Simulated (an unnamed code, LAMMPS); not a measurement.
**What do other settings change for glassy 69SiO2-19Al2O3-6SrO-6Li2O (mol %) (106 atoms)?**

Density of this cell: 2.31 g/cm³. The cell holds 106 atoms: 22 Si, 12 Al, 2 Sr, 4 Li and 66 O. Cell: a = 11.659 Å, b = 11.659 Å, c = 11.659 Å, α = 90.0°, β = 90.0°, γ = 90.0°. 106 atoms (22 Si, 12 Al, 2 Sr, 4 Li, 66 O) placed at random at 2.31 g/cm³, melted at 4000 K for 10 ps at fixed volume with the Morse and Coulomb pair potential with partial charges (Pedone, Malavasi, Menziani, Cormack and Segre, J. Phys. Chem. B 110, 11780 (2006)). Quenched from 4000 K to 300 K at 50 K/ps and fixed volume, held 5 ps.

Geometry: as in the input.

Reference run: Kohn-Sham DFT, PBE, PAW (set soft_2), plane waves (unnamed code), cutoff 420 eV, Γ point, fixed occupations.

* r.m.s. force component: 1.287 eV/Å
* pressure: 3.36 GPa
* gap (highest filled to lowest empty level): 3.283 eV
* SCF cycles: 9
* time: 15 s on 8 threads of Arm Neoverse V1, shared host

Q: Estimate how much each variant changes the results, and its time and memory.
- functional BLYP
- JTH PAW set (1380 eV)
- dispersion D3(BJ)+ATM
- accuracy high

Differences are against the plane-wave reference (Kohn-Sham DFT, PBE, PAW (set soft_2), plane waves), whose r.m.s. force component is 1.29 eV/Å. Energies are set beside the reference only for runs with its functional, potentials and electron count. Times are for 8 threads of Arm Neoverse V1, shared host. The reference's time includes ELF and grids, which some other runs skip.

| run | Δ force, r.m.s. (meV/Å) | share of r.m.s. force (%) | Δ energy (meV/atom) | Δ pressure (GPa) | Δ gap (eV) | cycles | time | host memory (GiB) |
| --- | --- | --- | --- | --- | --- | --- | --- | --- |
| reference | - | - | - | - | - | 9 | 15 s | 2.0 |
| functional BLYP | 33.6 | 2.61 | - | 1.21 | -0.0115 | 10 | 15 s | 2.0 |
| JTH PAW set (1380 eV) | 95.5 | 7.42 | - | -0.755 | 5.0e-4 | 13 | 1.9 min | 13 |
| dispersion D3(BJ)+ATM | 9.13 | 0.709 | - | -1.35 | 0 | 9 | 15 s | 2.1 |
| accuracy high | 0.014 | 0.0011 | 0 | 0 | 0 | 11 | 17 s | 2.2 |

Among the changes of functional, dispersion, potentials or spin set against this reference, JTH PAW set (1380 eV) moves the forces most, by 96 meV/Å r.m.s. (7.4 %). The setting accuracy high changes forces by 0.014 meV/Å r.m.s. 

[Hosts, paths, dates, database ids (printed as entryN), source tags and the programs' standing remarks are cut or masked in the printed files.]
